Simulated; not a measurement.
# Optical spectrum of KBr, level by level

Settings are changed, step by step, from a base run on KBr.

Program: an electronic-structure code. Level of theory: DFT, PBE, plane-wave PAW, default files, scalar-relativistic, independent-particle optical response without local fields. Results are calculated unless marked as measured.

**1. Set-up**

It takes space group Fm-3m (No. 225, cubic). Conventional cell: a = 6.600 Å, b = 6.600 Å, c = 6.600 Å, α = 90.00°, β = 90.00°, γ = 90.00°. Nearest to Br lie 6 K at 3.30 Å. Nearest to K lie 6 Br at 3.30 Å. Farther neighbours and most contacts between anions are not listed.

**2. Spectrum**

With the density converged, the vertical transitions are summed over the zone.

The input, input.yaml:

```yaml
crystal:
  lattice:
    - [0.0, 3.3, 3.3]
    - [3.3, 0.0, 3.3]
    - [3.3, 3.3, 0.0]
  atoms:
    - { symbol: Br, position: [0.5, 0.5, 0.5] }
    - { symbol: K, position: [0.0, 0.0, 0.0] }
kpoints:
  mp_grid: { grid: [6, 6, 6] }
scf:
  occupations: { method: fixed }
hamiltonian:
  xc: pbe
  pseudopotentials: { kind: paw }
output:
  optics:
    e_range: [0, 22]
    de: 0.05
    sigma: 0.1
    nscf_kmesh: { grid: [10, 10, 10] }
    bands: { spectra_wanted_up_to: 22 }
```

Run with:

```bash
dft run input.yaml --threads 4 --pin off --max-ram 8192MiB --backend cpu --events-out ev --progress --plain --runs-dir out
```

Numbers of over 12 decimals in the logs are rounded to 6 here.

Output:

```text
[...]
Crystal: 2 atoms, lattice volume = 71.874 Å³
Basis set: ecut = 420 eV, 1411 PW (Γ)
Bands: 12, of which v1, the nominal top of the filled ones, is band 8 counted from 1 (7 counted from 0)
[...]
Space group: Fm-3m (ITA 225), of the structure as read, at distance tolerance 4.2e-5 Å
k-points: 16 of 216
[...]
preconditioner: auto → none  [insulator: Δε(μ)=4.426 eV  Ē_g=14.771 eV  n_scr=14 (ndim 8)  ℏωp=16.4 eV  f_vac=0.056  ε∞_Penn≈2.2]
[...]
SCF 1 converged in 10 iterations: F = -4324.496606 eV  dr2 = 4.18e-15
[...]
SCF converged after 10 iterations
Free energy (F): -4324.496606 eV
[...]
Fermi energy:    1.069191 eV
[...]
(head of the table of spectra)
# eps_inf(xx yy zz) = 2.822711 2.822711 2.822711
# eps_inf_bands = all
# eps_inf_summed_bands(xx yy zz) = 2.816024 2.816024 2.816024
# eps_inf_completed(xx yy zz) = 2.822711 2.822711 2.822711
# k_sum = mesh_cells
# eps2_relative_error = 0.0042
# eps_inf_relative_error = 0.0042
# f_sum_n_eff(xx yy zz) = 13.391280 13.391280 13.391280 of n_electrons = 16.000000
# f_sum_n_eff_momentum_only(xx yy zz) = 13.984967 13.984967 13.984967
# n_bands = 43
# n_bands_set_by = photon_energy
# valid_up_to_ev = 31.787033
# evaluated_top_ev = 63.400000
# all_electron_strengths = true
# band_completion = completed
# lanczos_steps = 4
# wanted_up_to_ev = 22.000000
# change_inside_cells = 0.0000 (estimated)
```

It took 6.4 s on 4 threads of Arm Neoverse V1, shared host; peak memory 0.65 GiB; 23 s of CPU time.

This step gave:

* electronic dielectric constant ε∞, mean over x, y and z (by symmetry where fewer were run): 2.823
* absorption onset, first axis (α over 10⁴ cm⁻¹, or the direct gap if that lies higher): 4.435 eV
* main peak of Im epsilon, first axis: 9.244 eV
* centre of weight of the strongest loss peak in the window: 11.29 eV
* least direct gap on the mesh: 4.435 eV
* bands summed: 43
* spectra valid up to: 31.79 eV
* program's estimate of the k-sum error in Im epsilon: 0.42 %
* electrons in the f-sum: 13.39

Table of Im ε, any direction by photon energy; read off at these points:

photon energy (eV), Im ε, any direction and a bar:
```
     4.00       0.00 
     4.50       0.19 #
     5.00       0.61 ####
     5.50       0.84 #####
     6.00       1.11 ######
     6.50       2.95 #################
     7.00       5.03 #############################
     7.50       3.83 ######################
     8.00       2.53 ###############
     8.50       1.85 ###########
     9.00       4.03 #######################
     9.25       5.20 ##############################
     9.50       3.81 ######################
    10.00       3.27 ###################
    10.50       2.03 ############
    11.00       1.04 ######
    11.50       0.65 ####
    12.00       0.92 #####
    12.50       1.10 ######
    13.00       0.58 ###
    13.50       0.23 #
    14.00       0.25 #
    14.40       2.25 #############
    14.50       1.79 ##########
    14.90       2.31 #############
    15.00       2.12 ############
    15.50       0.78 #####
    16.00       0.66 ####
    16.50       0.30 ##
    17.00       0.28 ##
    17.50       0.69 ####
    18.00       1.03 ######
    18.50       1.05 ######
    19.00       0.84 #####
    19.50       0.56 ###
    20.00       1.17 #######
    20.50       1.86 ###########
    20.75       2.34 ##############
    21.00       1.95 ###########
    21.50       1.12 ######
    22.00       1.60 #########
```

**3. Sum at the mesh points, 9×9×9**

Without k·p interpolation the sum runs over the mesh points alone, as most programs do it; it is cheaper and noisier.

Changes to input.yaml since step 2:

```diff
@@ -20,3 +20,4 @@
     sigma: 0.1
-    nscf_kmesh: { grid: [10, 10, 10] }
+    nscf_kmesh: { grid: [9, 9, 9] }
+    kdotp_interpolation: "off"
     bands: { spectra_wanted_up_to: 22 }
```

Output:

```text
[...]
Crystal: 2 atoms, lattice volume = 71.874 Å³
Basis set: ecut = 420 eV, 1411 PW (Γ)
Bands: 12, of which v1, the nominal top of the filled ones, is band 8 counted from 1 (7 counted from 0)
[...]
k-points: 16 of 216
[...]
SCF 1 converged in 10 iterations: F = -4324.496606 eV  dr2 = 4.18e-15
[...]
SCF converged after 10 iterations
Free energy (F): -4324.496606 eV
[...]
Fermi energy:    1.069191 eV
[...]
(head of the table of spectra)
# eps_inf(xx yy zz) = 2.822673 2.822673 2.822673
# eps_inf_bands = all
# eps_inf_summed_bands(xx yy zz) = 2.815975 2.815975 2.815975
# eps_inf_completed(xx yy zz) = 2.822673 2.822673 2.822673
# k_sum = mesh_points (output.optics.kdotp_interpolation: off)
# eps_inf_relative_error = 0.0026
# f_sum_n_eff(xx yy zz) = 13.390415 13.390415 13.390415 of n_electrons = 16.000000
# f_sum_n_eff_momentum_only(xx yy zz) = 13.983855 13.983855 13.983855
# n_bands = 43
# n_bands_set_by = photon_energy
# valid_up_to_ev = 31.658410
# evaluated_top_ev = 63.400000
# all_electron_strengths = true
# band_completion = completed
# lanczos_steps = 5
# wanted_up_to_ev = 22.000000
```

Run time: 2.9 s. Hardware: 4 threads; peak memory 0.29 GiB.

This step gave:

```
centre of weight of the strongest loss peak in the window : 11.26 eV
spectra valid up to                                       : 31.66 eV
```

The sum runs over mesh points 0.18 Å⁻¹ apart with no interpolation, so peaks are partly noise of the mesh and static values carry its error.

The Im ε has structure finer than the step of the table below, so its rows give means over 0.5 eV, whole bins alone (the curve runs from 0 to 22 eV). Peaks (eV: height): base run 7.00: 5.03, 9.25: 5.20, 12.40: 1.16, 14.40: 2.25, 14.90: 2.31, 20.75: 2.34; sum at the mesh points, 9×9×9 6.15: 2.82, 6.45: 3.80, 6.85: 6.95, 9.40: 5.27, 9.90: 4.51, 14.40: 2.16, 20.85: 2.70.

The runs together. The Im ε by photon energy; means over each step:

| photon energy (eV) | base run | sum at the mesh points, 9×9×9 |
| --- | --- | --- |
| 4.0 | 2.7e-5 | 3.3e-4 |
| 4.5 | 0.201 | 0.137 |
| 5.0 | 0.605 | 0.579 |
| 5.5 | 0.845 | 1.06 |
| 6.0 | 1.23 | 1.16 |
| 6.5 | 2.95 | 2.49 |
| 7.0 | 4.70 | 5.13 |
| 7.5 | 3.73 | 3.71 |
| 8.0 | 2.48 | 2.51 |
| 8.5 | 2.03 | 1.93 |
| 9.0 | 4.05 | 4.08 |
| 9.5 | 4.13 | 4.07 |
| 10.0 | 3.22 | 3.25 |
| 10.5 | 2.00 | 2.02 |
| 11.0 | 0.986 | 0.982 |
| 11.5 | 0.648 | 0.701 |
| 12.0 | 0.909 | 0.911 |
| 12.5 | 0.999 | 0.976 |
| 13.0 | 0.576 | 0.579 |
| 13.5 | 0.247 | 0.265 |
| 14.0 | 0.564 | 0.578 |
| 14.5 | 1.84 | 1.90 |
| 15.0 | 1.83 | 1.71 |
| 15.5 | 0.830 | 0.894 |
| 16.0 | 0.654 | 0.657 |
| 16.5 | 0.311 | 0.275 |
| 17.0 | 0.303 | 0.330 |
| 17.5 | 0.702 | 0.647 |
| 18.0 | 1.01 | 1.02 |
| 18.5 | 0.985 | 0.984 |
| 19.0 | 0.799 | 0.824 |
| 19.5 | 0.635 | 0.589 |
| 20.0 | 1.17 | 1.19 |
| 20.5 | 1.90 | 1.86 |
| 21.0 | 1.94 | 2.02 |
| 21.5 | 1.14 | 1.15 |

ε∞ stays at 2.82, the least direct gap stays at 4.44 eV and the centre of weight of the strongest loss peak stays at 11.3 eV, in 45 % of the base run's time.

**4. Norm-conserving files**

Against step 2, at the same geometry, the potentials and the cutoff change.

Another family of potentials for the same physics.

This step: DFT, PBE, plane waves, norm-conserving files, scalar-relativistic, independent-particle optical response without local fields.

input.yaml, the sections that differ from step 3:

```yaml
hamiltonian:
  xc: pbe
  pseudopotentials: { kind: nc }
output:
  optics:
    e_range: [0, 22]
    de: 0.05
    sigma: 0.1
    nscf_kmesh: { grid: [10, 10, 10] }
    bands: { spectra_wanted_up_to: 22 }
# crystal, kpoints, scf: as in step 3
```

The cutoff isn't typed and follows the default for these files.

Output:

```text
[...]
Crystal: 2 atoms, lattice volume = 71.874 Å³
Basis set: ecut = 850 eV, 4015 PW (Γ)
Bands: 12, of which v1, the nominal top of the filled ones, is band 8 counted from 1 (7 counted from 0)
[...]
k-points: 16 of 216
[...]
SCF 1 converged in 7 iterations: F = -1305.527712 eV  dr2 = 1.19e-8
[...]
SCF converged after 7 iterations
Free energy (F): -1305.527712 eV
[...]
Fermi energy:    1.121355 eV
[...]
(head of the table of spectra)
# eps_inf(xx yy zz) = 2.836047 2.836047 2.836047
# eps_inf_bands = all
# eps_inf_summed_bands(xx yy zz) = 2.830652 2.830652 2.830652
# eps_inf_completed(xx yy zz) = 2.836047 2.836047 2.836047
# k_sum = mesh_cells
# eps2_relative_error = 0.0043
# eps_inf_relative_error = 0.0041
# f_sum_n_eff(xx yy zz) = 13.655964 13.655964 13.655964 of n_electrons = 16.000000
# f_sum_n_eff_momentum_only(xx yy zz) = 16.845101 16.845101 16.845101
# n_bands = 43
# n_bands_set_by = photon_energy
# valid_up_to_ev = 31.775451
# evaluated_top_ev = 63.450000
# band_completion = completed
# lanczos_steps = 5
# wanted_up_to_ev = 22.000000
# change_inside_cells = 0.0000 (estimated)
```

Wall time 12 s (4 threads); peak memory 0.86 GiB.

Numbers from this step:

```
electronic dielectric constant ε∞, mean over x, y and z (by symmetry where fewer were run) : 2.836
main peak of Im epsilon, first axis                                                        : 9.245 eV
centre of weight of the strongest loss peak in the window                                  : 11.29 eV
spectra valid up to                                                                        : 31.78 eV
program's estimate of the k-sum error in Im epsilon                                        : 0.43 %
electrons in the f-sum                                                                     : 13.66
```

The runs together. The Im ε by photon energy; read off at these points:

| photon energy (eV) | base run | norm-conserving files |
| --- | --- | --- |
| 4.00 | 0 | 0 |
| 4.50 | 0.194 | 0.194 |
| 5.00 | 0.609 | 0.608 |
| 5.50 | 0.843 | 0.841 |
| 6.00 | 1.11 | 1.11 |
| 6.50 | 2.95 | 2.95 |
| 7.00 | 5.03 | 5.03 |
| 7.50 | 3.83 | 3.84 |
| 8.00 | 2.53 | 2.54 |
| 8.50 | 1.85 | 1.85 |
| 9.00 | 4.03 | 4.05 |
| 9.25 | 5.20 | 5.24 |
| 9.50 | 3.81 | 3.84 |
| 10.00 | 3.27 | 3.29 |
| 10.50 | 2.03 | 2.04 |
| 11.00 | 1.04 | 1.05 |
| 11.50 | 0.650 | 0.658 |
| 12.00 | 0.919 | 0.930 |
| 12.50 | 1.10 | 1.12 |
| 13.00 | 0.583 | 0.592 |
| 13.50 | 0.228 | 0.232 |
| 14.00 | 0.245 | 0.249 |
| 14.40 | 2.25 | 2.29 |
| 14.50 | 1.79 | 1.83 |
| 14.90 | 2.31 | 2.35 |
| 15.00 | 2.12 | 2.15 |
| 15.50 | 0.782 | 0.797 |
| 16.00 | 0.662 | 0.671 |
| 16.50 | 0.296 | 0.300 |
| 17.00 | 0.276 | 0.279 |
| 17.50 | 0.688 | 0.697 |
| 18.00 | 1.03 | 1.05 |
| 18.50 | 1.05 | 1.06 |
| 19.00 | 0.840 | 0.855 |
| 19.50 | 0.556 | 0.565 |
| 20.00 | 1.17 | 1.19 |
| 20.50 | 1.86 | 1.90 |
| 20.75 | 2.34 | 2.40 |
| 21.00 | 1.95 | 2.01 |
| 21.50 | 1.12 | 1.15 |
| 22.00 | 1.60 | 1.63 |

ε∞ goes from 2.82 to 2.84, the least direct gap hardly moves (4.435 to 4.435 eV), the onset hardly moves (4.435 to 4.435 eV) and the main peak stays at 9.24 eV, at 1.8 times the base run's time.

**5. All-electron LAPW**

An all-electron basis checks the pseudopotential approximation; it sums at mesh points, without interpolation.

This step: DFT, PBE, all-electron LAPW, scalar-relativistic, independent-particle optical response without local fields.

Changes to input.yaml since step 4:

```diff
@@ -14,3 +14,3 @@
   xc: pbe
-  pseudopotentials: { kind: nc }
+  pseudopotentials: { kind: all_electron, lapw: {} }
 output:
```

Output:

```text
[...]
Crystal: 2 atoms, lattice volume = 71.874 Å³
Basis set: ecut = 150.220463 eV, 307 PW (Γ), exchange–correlation at level 2
Bands: 21, of which v1, the nominal top of the filled ones, is band 17 counted from 1 (16 counted from 0)
[...]
k-points: 16 of 216
[...]
SCF 1 converged in 9 iterations: F = -87313.302329 eV  dr2 = 1.53e-13
[...]
SCF converged after 9 iterations
Free energy (F): -87313.302329 eV
[...]
Fermi energy:    2.134779 eV
[...]
(head of the table of spectra)
# eps_inf(xx yy zz) = 2.818063 2.818063 2.818063
# eps_inf_bands = summed_not_served
# eps_inf_summed_bands(xx yy zz) = 2.818063 2.818063 2.818063
# eps_inf_relative_error = 0.0020
# f_sum_n_eff(xx yy zz) = 14.237162 14.237162 14.237162 of n_electrons = 34.000000
# n_bands = 60
# n_bands_set_by = photon_energy
# valid_up_to_ev = 36.037945
# evaluated_top_ev = 269.350000
```

The job ended after 9.4 s (4 threads; peak memory 0.28 GiB; 35 s of CPU time).

Read-outs, printed or worked out from the files:

```
electronic dielectric constant ε∞, mean over x, y and z (by symmetry where fewer were run) : 2.818
centre of weight of the strongest loss peak in the window                                  : 11.32 eV
least direct gap on the mesh                                                               : 4.436 eV
bands summed                                                                               : 60
spectra valid up to                                                                        : 36.04 eV
electrons in the f-sum                                                                     : 14.24
```

The sum runs over mesh points 0.16 Å⁻¹ apart with no interpolation, so peaks are partly noise of the mesh and static values carry its error.

The Im ε has structure finer than the step of the table below, so its rows give means over 1 eV, whole bins alone (the curve runs from 0 to 22 eV). Peaks (eV: height): base run 7.0: 5.03, 9.2: 5.20, 12.4: 1.16, 14.4: 2.25, 14.9: 2.31, 20.8: 2.34; all-electron LAPW 6.8: 4.74, 7.0: 5.32, 8.0: 2.96, 9.3: 5.39, 9.8: 4.22, 10.2: 3.64, 20.6: 2.76.

The runs together. The Im ε by photon energy; means over each step:

| photon energy (eV) | base run | all-electron LAPW |
| --- | --- | --- |
| 3 | 0 | 0 |
| 4 | 0.0140 | 0.0169 |
| 5 | 0.586 | 0.642 |
| 6 | 1.46 | 1.27 |
| 7 | 4.28 | 4.37 |
| 8 | 2.52 | 2.51 |
| 9 | 3.71 | 3.73 |
| 10 | 3.09 | 3.08 |
| 11 | 1.06 | 1.06 |
| 12 | 0.915 | 0.918 |
| 13 | 0.592 | 0.597 |
| 14 | 0.841 | 0.844 |
| 15 | 1.54 | 1.51 |
| 16 | 0.609 | 0.638 |
| 17 | 0.362 | 0.358 |
| 18 | 0.965 | 0.978 |
| 19 | 0.780 | 0.790 |
| 20 | 1.17 | 1.13 |
| 21 | 1.81 | 1.84 |

ε∞ stays at 2.82, the least direct gap stays at 4.44 eV and the centre of weight of the strongest loss peak stays at 11.3 eV, at 1.5 times the base run's time. This run lacks the estimate for the higher bands; the summed bands alone gave 2.82 in the other. Part of this change is the error of a sum at mesh points without interpolation, not the method.

**6. Runs side by side**

Times are for 4 threads of Arm Neoverse V1, shared host. The runs compared:

| no. | run | electronic dielectric constant ε∞, mean over x, y and z (by symmetry where fewer were run) | centre of weight of the strongest loss peak in the window (eV) | least direct gap on the mesh (eV) | time | memory (GiB) |
| --- | --- | --- | --- | --- | --- | --- |
| 1 | spectrum | 2.823 | 11.29 | 4.435 | 6.4 s | 0.65 |
| 2 | sum at the mesh points, 9×9×9 (k not converged) | 2.823 | 11.26 | 4.435 | 2.9 s | 0.29 |
| 3 | norm-conserving files | 2.836 | 11.29 | 4.435 | 12 s | 0.86 |
| 4 | all-electron LAPW (k not converged) | 2.818 | 11.32 | 4.436 | 9.4 s | 0.28 |

**7. Summary of results**

```
electronic dielectric constant ε∞, mean over x, y and z (by symmetry where fewer were run) (independent particles) : 2.82
absorption onset, first axis (α over 10⁴ cm⁻¹, or the direct gap if that lies higher)                              : 4.44 eV
main peak of Im epsilon, first axis                                                                                : 9.24 eV
centre of weight of the strongest loss peak in the window, first axis                                              : 11.3 eV
```

**Reading.** ε∞ changes by under 1 % in “norm-conserving files”, “all-electron LAPW” and “sum at the mesh points, 9×9×9”. Absorption passes 10⁴ cm⁻¹ from the direct gap on, 4.44 eV, in the ultraviolet, so the visible is passed. Excitons and phonon-assisted transitions are missing, and so are local fields; PBE gaps are as a rule too small, which pulls the onset down and ε∞ up. In the base run ε includes the program's bounded estimate of what the bands above those summed add.

[Logs are printed without paths, hosts, clocks, repeated set-up lines and the standing remarks that a program may print on its own settings, such as how far it seeks lower states.]

[Hosts, paths, dates, database ids (printed as entryN), source tags and the programs' standing remarks are cut or masked in the printed files.]
